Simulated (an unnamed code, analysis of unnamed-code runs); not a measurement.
**V_S (site 2) in Li9S3N (Pm-3m): configuration coordinates and capture (+1/0)**

How strongly does a change of charge at V_S (site 2) couple to the lattice of Li9S3N (Pm-3m)? We take a cell of 104 host atoms with 1 S taken out, with the states relaxed beforehand.

Calculated with the unnamed code; plane-wave PAW DFT, PBEsol; two charge states of a defect supercell on the line between their minima, with what follows for optical transitions and capture.

### Step 1. The starting structure

The cell holds 103 atoms: 72 Li, 23 S and 8 N. Cell: a = 10.909 Å, b = 10.909 Å, c = 10.909 Å, α = 90.0°, β = 90.0°, γ = 90.0°. It derives from Li9S3N (space group Pm-3m). Nearest the centre at fractional (0.250, 0.250, 0.500): Li1 at 2.48 Å, Li3 at 2.48 Å, Li15 at 2.48 Å, Li8 at 2.48 Å, Li19 at 2.49 Å, Li9 at 2.49 Å, Li18 at 2.49 Å, Li17 at 2.49 Å.

The host's dielectric constants go in as inputs: 4.54 for the electrons alone, 11.18 with the ions, from a response run on this crystal (DFPT, PBEsol) at that run's own cell.

The cell's shortest repeat is 10.9 Å.

Found beforehand by place-levels on the two relaxed states: the level (+1/0) lies 1.15 eV above the valence top of a gap of 2.37 eV (PBEsol).

### Step 2. Charge 0 at its own minimum

This point is the zero of the line: the relaxed structure of the state that holds the electron.

Input file cc1.q0.l0/input.yaml:

```yaml
crystal:
  lattice:
    - [10.90945604, 0.0, 0.0]
    - [0.0, 10.90945604, 0.0]
    - [0.0, 0.0, 10.90945604]
  atoms:
    - { symbol: Li, position: [0.39019165267, 0.10949137346, 0.38974741595] }
    - { symbol: Li, position: [0.10695805291, 0.10725326335, 0.10821321527] }
    - { symbol: Li, position: [0.39039790956, 0.39077880245, 0.38966878263] }
    - { symbol: Li, position: [0.10686450851, 0.3927838722, 0.1081564031] }
    - { symbol: Li, position: [0.39251559867, 0.1072870781, 0.10810249002] }
    - { symbol: Li, position: [0.39261927805, 0.39303496882, 0.10808054927] }
    - { symbol: Li, position: [0.24977608402, 0.25038755047, 0.23764083112] }
    - { symbol: Li, position: [0.10896665327, 0.39057535609, 0.38959318332] }
    - { symbol: Li, position: [0.10905039363, 0.10928827951, 0.38932512949] }
    - { symbol: S, position: [0.24982869262, 0.25009555227, 5.916279e-05] }
    - { symbol: S, position: [0.00075988165, 0.24998854878, 0.24909249408] }
    - { symbol: S, position: [0.24973068559, 0.0010175903, 0.24918200305] }
    - { symbol: "N", position: [-0.00092353235, -0.00065278669, 9.656975e-05] }
    - { symbol: Li, position: [0.39259265997, 0.10719602483, 0.8921523427] }
    - { symbol: Li, position: [0.10911213786, 0.10946181487, 0.61042553583] }
    - { symbol: Li, position: [0.39262538004, 0.39279641819, 0.89206915102] }
    - { symbol: Li, position: [0.10902686259, 0.39096979435, 0.61079272732] }
    - { symbol: Li, position: [0.39079940956, 0.10910854184, 0.61088433801] }
    - { symbol: Li, position: [0.39063583248, 0.39082372631, 0.61080840392] }
    - { symbol: Li, position: [0.24983584978, 0.24985464213, 0.76238568164] }
    - { symbol: Li, position: [0.107134013, 0.39281612087, 0.89208957142] }
    - { symbol: Li, position: [0.10696549395, 0.10724883261, 0.89217117664] }
    - { symbol: S, position: [0.00092508788, 0.25005193351, 0.75090087779] }
    - { symbol: S, position: [0.24975813385, 0.00111274224, 0.75100493246] }
    - { symbol: "N", position: [0.00101619631, 0.00133281732, 0.50006076024] }
    - { symbol: Li, position: [0.39069962787, 0.60768050292, 0.39156354552] }
    - { symbol: Li, position: [0.1079354229, 0.60897656557, 0.10868090641] }
    - { symbol: Li, position: [0.39066464723, 0.89265759353, 0.3915692479] }
    - { symbol: Li, position: [0.10780198627, 0.89108883491, 0.10855713413] }
    - { symbol: Li, position: [0.39161284535, 0.60923210559, 0.10865171487] }
    - { symbol: Li, position: [0.39164747568, 0.89108838286, 0.10862845879] }
    - { symbol: Li, position: [0.24937645505, 0.7504431918, 0.25075845323] }
    - { symbol: Li, position: [0.10879827931, 0.89252051557, 0.39194293086] }
    - { symbol: Li, position: [0.10892993206, 0.60732355489, 0.39155690516] }
    - { symbol: S, position: [0.24969547864, 0.75006459379, 0.00010867098] }
    - { symbol: S, position: [8.210286e-05, 0.75001034143, 0.2506226588] }
    - { symbol: S, position: [0.24976493271, 0.49893976243, 0.24919004643] }
    - { symbol: "N", position: [-0.0009040886, 0.50066185657, 0.00010998033] }
    - { symbol: Li, position: [0.39166894187, 0.609003877, 0.89137383825] }
    - { symbol: Li, position: [0.10869783405, 0.60767361655, 0.6082304677] }
    - { symbol: Li, position: [0.39171659306, 0.89096698303, 0.89139129086] }
    - { symbol: Li, position: [0.10889919645, 0.89266506592, 0.60853895924] }
    - { symbol: Li, position: [0.39066973303, 0.60756677805, 0.60824133953] }
    - { symbol: Li, position: [0.39048064146, 0.89246370746, 0.60819028459] }
    - { symbol: Li, position: [0.24984351241, 0.74981226494, 0.74911161096] }
    - { symbol: Li, position: [0.10793838427, 0.89103646987, 0.8913377097] }
    - { symbol: Li, position: [0.10784422576, 0.60905371557, 0.89150323273] }
    - { symbol: S, position: [0.24970394996, 0.75004386416, 0.5000919877] }
    - { symbol: S, position: [-0.00011557331, 0.75000593614, 0.7495297769] }
    - { symbol: S, position: [0.24978122683, 0.49910202458, 0.75090573784] }
    - { symbol: "N", position: [0.00101172725, 0.49870490697, 0.49998461471] }
    - { symbol: Li, position: [0.89231750705, 0.10916000604, 0.39179757102] }
    - { symbol: Li, position: [0.60878706614, 0.10819187804, 0.10853119558] }
    - { symbol: Li, position: [0.89221619124, 0.39107194658, 0.39159385541] }
    - { symbol: Li, position: [0.60880873742, 0.39188470368, 0.10865111858] }
    - { symbol: Li, position: [0.8906811922, 0.10807785535, 0.10857692261] }
    - { symbol: Li, position: [0.89068814533, 0.39183612762, 0.10862116971] }
    - { symbol: Li, position: [0.74983004543, 0.24994756874, 0.25113126083] }
    - { symbol: Li, position: [0.60716365809, 0.39092246557, 0.39164434844] }
    - { symbol: Li, position: [0.60704037428, 0.10905845529, 0.39151967645] }
    - { symbol: S, position: [0.74972895927, 0.25007088458, -8.96245e-06] }
    - { symbol: S, position: [0.49867344228, 0.25005515434, 0.24907260166] }
    - { symbol: S, position: [0.74970023169, 0.00018325924, 0.25058047867] }
    - { symbol: "N", position: [0.50047371034, -0.00066031533, 3.475503e-05] }
    - { symbol: Li, position: [0.89076571789, 0.10820211236, 0.89139824338] }
    - { symbol: Li, position: [0.60753561154, 0.10915725129, 0.60819583482] }
    - { symbol: Li, position: [0.89097743064, 0.39175193295, 0.89146078899] }
    - { symbol: Li, position: [0.60741569606, 0.39091314044, 0.60822153438] }
    - { symbol: Li, position: [0.89228310275, 0.10911196269, 0.60847316064] }
    - { symbol: Li, position: [0.89229881912, 0.39078234233, 0.60819685452] }
    - { symbol: Li, position: [0.74974014872, 0.25017554362, 0.74927733543] }
    - { symbol: Li, position: [0.60883574261, 0.39205994728, 0.89147111155] }
    - { symbol: Li, position: [0.60874479955, 0.10819294938, 0.89140869802] }
    - { symbol: S, position: [0.74974192499, 0.25000987459, 0.49990798272] }
    - { symbol: S, position: [0.49882537752, 0.25006783323, 0.75094755949] }
    - { symbol: S, position: [0.74982335668, 0.00031840033, 0.74959268515] }
    - { symbol: "N", position: [0.49850344814, 0.00127766608, 0.50006306428] }
    - { symbol: Li, position: [0.89201364782, 0.60795956592, 0.39146419606] }
    - { symbol: Li, position: [0.60856454457, 0.60881161199, 0.10873929377] }
    - { symbol: Li, position: [0.89194173063, 0.8922581222, 0.39138582846] }
    - { symbol: Li, position: [0.60856783116, 0.89124603812, 0.10871917376] }
    - { symbol: Li, position: [0.89098311421, 0.60880932878, 0.10887901814] }
    - { symbol: Li, position: [0.89090616338, 0.89108035249, 0.10883164287] }
    - { symbol: Li, position: [0.74934326676, 0.75002823312, 0.25179838311] }
    - { symbol: Li, position: [0.60757382259, 0.89216303013, 0.39168660264] }
    - { symbol: Li, position: [0.60760649073, 0.60779255452, 0.39170268774] }
    - { symbol: S, position: [0.74979677507, 0.75000996639, 0.00010212334] }
    - { symbol: S, position: [0.49959845729, 0.75007569184, 0.25061646535] }
    - { symbol: S, position: [0.74972351029, 0.49987146314, 0.25060446407] }
    - { symbol: "N", position: [0.50048704759, 0.50081809467, 6.81608e-05] }
    - { symbol: Li, position: [0.89089708615, 0.60866672047, 0.8915623276] }
    - { symbol: Li, position: [0.60748126313, 0.6078426082, 0.6089280383] }
    - { symbol: Li, position: [0.89093531525, 0.89125763677, 0.89150509464] }
    - { symbol: Li, position: [0.60738800696, 0.89224883636, 0.60891512071] }
    - { symbol: Li, position: [0.89184032716, 0.60766093348, 0.60868938728] }
    - { symbol: Li, position: [0.89196437499, 0.89222232876, 0.60862814652] }
    - { symbol: Li, position: [0.74998731772, 0.74999623805, 0.74853052842] }
    - { symbol: Li, position: [0.60864830642, 0.89123879274, 0.89141173776] }
    - { symbol: Li, position: [0.60861396882, 0.60899342673, 0.89142303409] }
    - { symbol: S, position: [0.74975565487, 0.7500309711, 0.5001559105] }
    - { symbol: S, position: [0.49952232887, 0.75003637932, 0.74955324042] }
    - { symbol: S, position: [0.74984012846, 0.49968521814, 0.749530632] }
    - { symbol: "N", position: [0.49850513752, 0.49877827152, 0.50004199857] }
  host:
    repeats: [2, 2, 2]
    atoms:
      - { symbol: Li, position: [0.78303726, 0.21696274, 0.78303726] }
      - { symbol: Li, position: [0.21696274, 0.21696274, 0.21696274] }
      # ... 11 more atoms of the perfect host
basis:
  ecutwfc: 420
  xc_grid: 2
hamiltonian:
  xc: pbesol
kpoints:
  mp_grid: { grid: [1, 1, 1] }
scf:
  occupations: { method: fermi_dirac, width: 0.01 }
  max_iter: 100
output:
  forces: true
  charged_corrections:
    epsilon: 4.54
    static_epsilon: 11.18
    defect_position: [0.25, 0.25, 0.5]
  eigenvalues: true
checkpoint:
  read: "../q0.relax_smeared.run"
  write: "../cc1.q0.l0.run"
  compress: false
  write_wavefunctions: false
  write_every: 100000
```

Launch:

```
$ dft run input.yaml --threads 4 --pin off --max-ram 7536MiB --backend cpu --events-out ev --progress --plain --runs-dir out
```

Numbers of over 12 decimals in the logs are rounded to 6 here.

The log of the run:

```text
[... repeated set-up lines and file paths are left out, and long positions are rounded to six places ...]
Engine: dft, aarch64-unknown-linux-gnu
Pseudopotentials: kind: paw
Pseudopotential: Li, paw, valence charge 3, recommended cutoff 420 eV (normal), Li.paw
Pseudopotential: S, paw, valence charge 6, recommended cutoff 420 eV (normal), S.paw
Pseudopotential: N, paw, valence charge 5, recommended cutoff 420 eV (normal), N.paw
Functional definition: PBEsol
  exchange = pbesol_x
  correlation = pbesol_c
Crystal: 103 atoms, lattice volume = 1298.402 Å³
Basis set: ecut = 420 eV, 25413 PW (Γ), exchange–correlation on 150×150×150 points (8 copies of the dense FFT grid, shifted against one another)
Bands: 300, of which v1, the nominal top of the filled ones, is band 197 counted from 1 (196 counted from 0)
Symmetry: 1 space group operations
Space group: P1 (ITA 1), of the structure as read, at distance tolerance 1.1e-4 Å
k-points: 1
Non-local potential: Li, projectors of the file, l = 0: 3, l = 1: 2, l = 2: 1
Non-local potential: S, projectors of the file, l = 0: 2, l = 1: 2, l = 2: 2
Non-local potential: N, projectors of the file, l = 0: 2, l = 1: 2, l = 2: 1
PAW form: soft (Blöchl's): semilocal exchange-correlation on the pseudo side does not see the compensation charge
PAW frozen core: S, regenerated for the run's functional, and the local potential with it (the file was generated under x = pbe(κ = 0.804, μ = 0.219515), c = pbe(β = 0.066725))
PAW frozen core: N, regenerated for the run's functional, and the local potential with it (the file was generated under x = pbe(κ = 0.804, μ = 0.219515), c = pbe(β = 0.066725))
PAW one-centre angular grid: Li, 110 points (default); XC on 64 Gauss nodes
PAW one-centre angular grid: S, 110 points (default); XC on 64 Gauss nodes
PAW one-centre angular grid: N, 110 points (default); XC on 64 Gauss nodes
Initial density: read from a saved state, or passed on in memory by an earlier SCF of this step, an earlier step, the calling program or the single point that the run made first
Initial wavefunctions: those read from a saved state, or passed on in memory by an earlier step or the calling program
Functional: x = pbesol(κ = 0.804, μ = 0.123457), c = pbesol(β = 0.046)
SCF iter   1: F=—  HF=-38102.177093 eV  |F-HF|=—  |Δ(HF+E_count)|=         —  Δρ=1.66e-8  dr2=2.20e-12  ethr=1.00e-12  ⟨swp⟩=3.0  Hψ=687  notcnv=0
preconditioner: auto → Resta (q_TF=auto, 2.237 Å⁻¹)  ε∞=3.5  [insulator: Δε(μ)=1.295 eV  Ē_g=10.293 eV  σ=0.010 eV  W_gap=1.00  n_scr=250 (ndim 8)  ℏωp=16.3 eV  f_vac=0.000  D(μ)=0.00/eV (n_scr^D=0)  ε∞_Penn≈3.5]
iter 2 did not close the SCF: its close was put off for the readings that it lacked (scf_convergence_deferred on its scf_iter line)
SCF iter   2: F=-38102.177093 eV  HF=-38102.177093 eV  |F-HF|=7.28e-12  |Δ(HF+E_count)|=  7.28e-12  Δρ=9.34e-9  dr2=8.44e-13  ethr=1.00e-12  ⟨swp⟩=1.0  Hψ=304  notcnv=0
iter 3 did not close the SCF: its close was put off for the readings that it lacked (scf_convergence_deferred on its scf_iter line)
SCF iter   3: F=-38102.177093 eV  HF=-38102.177093 eV  |F-HF|=7.28e-12  |Δ(HF+E_count)|=    0.00e0  Δρ=3.50e-9  dr2=1.74e-13  ethr=1.00e-12  ⟨swp⟩=1.0  Hψ=508  notcnv=0
iter 4 did not close the SCF: its close was put off for the readings that it lacked (scf_convergence_deferred on its scf_iter line)
SCF iter   4: F=-38102.177093 eV  HF=-38102.177093 eV  |F-HF|=7.28e-12  |Δ(HF+E_count)|=    0.00e0  Δρ=1.29e-9  dr2=2.21e-14  ethr=1.00e-12  ⟨swp⟩=1.0  Hψ=508  notcnv=0
iter 5 did not close the SCF: its close was put off for the readings that it lacked (scf_convergence_deferred on its scf_iter line)
SCF iter   5: F=-38102.177093 eV  HF=-38102.177093 eV  |F-HF|=0.00e0  |Δ(HF+E_count)|=    0.00e0  Δρ=5.11e-10  dr2=4.01e-15  ethr=1.00e-12  ⟨swp⟩=1.0  Hψ=508  notcnv=0
SCF iter   6: F=-38102.177093 eV  HF=-38102.177093 eV  |F-HF|=7.28e-12  |Δ(HF+E_count)|=  1.46e-11  Δρ=7.41e-11  dr2=9.63e-17  ethr=1.00e-12  ⟨swp⟩=1.0  Hψ=508  notcnv=0
SCF 1 converged in 6 iterations: F = -38102.177093 eV  dr2 = 9.63e-17
  greatest PAW one-centre occupation: 1.000 electrons in one spin orbital (limit 2), on the Li atom at site 3 (counted from 0), in its partial waves of l = 0
SCF converged after 6 iterations
Free energy (F): -38102.177093 eV
Harris-Foulkes:  -38102.177093 eV  (|F-HF|=7.28e-12)
Internal energy: -38102.177093 eV  (E = F + TS)
E sigma→0 (E₀):  -38102.177093 eV
Fermi energy:    5.308249 eV
--- Per-component energies (eV) ---
  E_band       = -5990.268149
  E_kinetic    = 5145.232610
  E_local      = -12978.232970  (includes V_loc(G=0)·N_el)
  E_nonlocal   = -1363.994663
  E_hartree    = 3995.587208
  E_xc         = -3502.092804
  E_vxc        = -3677.257405  (∫ρ·V_xc dr)
  E_paw        = -15826.508757  (= ΣΔE_a)
  E_vpaw       = -1107.192214  (= ΣTr[D̂ρ^β])
  E_aug_tail   = 0.002077  (compensation charges beyond the density's cutoff)
  E_ewald      = -13573.819419
  E_core_change = 1.649625  (= ΣΔE_core)
  E_smearing   = -0.000000  (= −TS)
  E_closure    = -0.000000  (closes the sum)
  Σ components = -38102.177093   (vs F -38102.177093, Δ=0.00e0)
--- Forces (eV/Å), atoms counted from 1 ---
  atom   1  Li     0.00573587    -0.00348902     0.00007530
  atom   2  Li     0.00032997     0.00078977    -0.00198164
  atom   3  Li     0.00305878     0.00377086    -0.00003563
  [... 3 atoms left out ...]
  atom   7  Li     0.00231505    -0.00264950     0.00108131
  atom   8  Li    -0.00127163     0.00291890     0.00258281
  atom   9  Li    -0.00414180    -0.00391849     0.00248635
  [... 5 atoms left out ...]
  atom  15  Li    -0.00219450    -0.00366766    -0.00013633
  [... 1 atom left out ...]
  atom  17  Li    -0.00094619     0.00047767    -0.00434250
  atom  18  Li     0.00080130     0.00088578    -0.00168888
  atom  19  Li     0.00175864     0.00203362    -0.00324921
  atom  20  Li    -0.00067234     0.00106857    -0.00167630
  [... 83 atoms left out ...]
  max |Σ_I F_I| component: 5.52e-6 eV/Å
--- Band table (eV) ---
  k-point 0: bands = ["-41.7251", "-41.7250", "-41.7245", "-41.7240", [... 292 left out ...] "11.0699", "11.1776", "11.1967", "11.2114"]
```

It took 11 s on 4 threads of Arm Neoverse V1, shared host; peak memory 1.4 GiB.

### Step 3. Single points along the line

The two minima differ in many coordinates; the straight line between them reduces these to one, along which both energy curves can be drawn. Points beyond both ends test how harmonic the wells are.

Structures on the straight line R(λ) = R₀ + λ (R₁ − R₀), with the centre of mass held: λ = 0 is the minimum of charge 0, λ = 1 that of charge +1. Each run starts from a saved state.

One of them, charge +1, moment 1, at λ = -1:

The input cc1.qp1_M1.lm1/input.yaml repeats cc1.q0.l0/input.yaml but for the atoms, which stand at λ = -1, and these sections:

```yaml
total_charge: 1
magnetization:
  spin_polarized: true
  initial_magnetization: 1
  spin_locking: { lock_magnetization: hard }
output:
  forces: true
  charged_corrections:
    epsilon: 4.54
    static_epsilon: 11.18
    defect_position: [0.25, 0.25, 0.5]
checkpoint:
  read: "../qp1_M1.relax_smeared.run"
  write: "../cc1.qp1_M1.lm1.run"
  compress: false
  write_wavefunctions: false
  write_every: 100000
```

The log of the run:

```text
[...]
Warning: checkpoint.read: the run can stay near the saved state's solution: 103 site(s) moved relative to the saved geometry (max |Δs| = 1.416e-2 fractional); [...]
[...]
Crystal: 103 atoms, lattice volume = 1298.402 Å³
Basis set: ecut = 420 eV, 25413 PW (Γ), exchange–correlation on 150×150×150 points (8 copies of the dense FFT grid, shifted against one another)
[...]
E_corr1          = +0.412447  (monopole, q²α_M/2εL)
  F Makov-Payne    = n/a  (the rows are of the electrons' constant alone; dft place-levels tells what screens the charge)
  no potential alignment in this run, which stands beside a crystal: run the host's input off dft write-host-input, and read the two finished runs by dft place-levels (neither reads a slab, a wire or a sheet, whose cell leaves a vacuum)
--- Band table (eV) ---
[...]
[key lines of the parts left out:]
SCF converged after 12 iterations
Magnetization: 1.0000 μB (197.0000 up, 196.0000 down)
Free energy (F): -38105.931529 eV
Fermi energy:    3.794565 (↑ 4.767524, ↓ 3.793373) eV
```

The job ended after 39 s (4 threads; peak memory 2.3 GiB; 2.5 min of CPU time).

One of them, charge 0, at λ = -1:

The input cc1.q0.lm1/input.yaml has the atoms of cc1.qp1_M1.lm1/input.yaml; these sections differ:

```yaml
checkpoint:
  read: "../q0.relax_smeared.run"
  write: "../cc1.q0.lm1.run"
  compress: false
  write_wavefunctions: false
  write_every: 100000
```

Left out against it: total_charge and magnetization.

The log of the run:

```text
[...]
Crystal: 103 atoms, lattice volume = 1298.402 Å³
Basis set: ecut = 420 eV, 25413 PW (Γ), exchange–correlation on 150×150×150 points (8 copies of the dense FFT grid, shifted against one another)
Bands: 300, of which v1, the nominal top of the filled ones, is band 197 counted from 1 (196 counted from 0)
Symmetry: 1 space group operations
[...]
k-points: 1
[...]
atom   9  Li    -0.25667719    -0.25663281    -0.22203697
  [... 5 atoms left out ...]
  atom  15  Li    -0.25405746    -0.25568584     0.22527911
  [... 1 atom left out ...]
  atom  17  Li    -0.24885640     0.25020213     0.21696057
  atom  18  Li     0.25115412    -0.24674142     0.22084477
  atom  19  Li     0.25225104     0.25144915     0.21925373
  atom  20  Li    -0.00206834     0.00173770     0.34729261
  [... 83 atoms left out ...]
  max |Σ_I F_I| component: 6.08e-6 eV/Å
--- Band table (eV) ---
[...]
[key lines of the parts left out:]
SCF converged after 7 iterations
Free energy (F): -38101.920577 eV
Fermi energy:    5.051169 eV
```

Run time: 15 s. Hardware: 4 threads; peak memory 1.4 GiB.

All points, each state counted from its own lowest energy (eV):

```
   λ  Q (amu½ Å)  charge +1, moment 1  charge 0
  -1      -1.076               1.0873    0.2565
-0.5      -0.538               0.6056    0.0625
   0       0.000               0.2655    0.0000
0.25       0.269               0.1482    0.0143
 0.5       0.538               0.0653    0.0569
0.75       0.807               0.0162    0.1259
   1       1.076               0.0000    0.2197
 1.5       1.614               0.0623    0.4740
   2       2.152               0.2424    0.8061
```

The 18 points took 7.1 min together, 15 s each at the median.

On a common scale the upper curve is charge +1 with an electron at the conduction bottom, so its minimum is set 1.22 eV (gap less level) over that of charge 0.

(Part 1 of 3 ends here.)

[Logs are printed without paths, hosts, clocks, repeated set-up lines and the standing remarks that a program may print on its own settings, such as how far it seeks lower states.]

[Hosts, paths, dates, database ids (printed as entryN), source tags and the programs' standing remarks are cut or masked in the printed files.]

[For some hosts the program warned that the k-mesh of the response run may be too coarse for force constants and the static dielectric constant; such warnings are not shown here.]
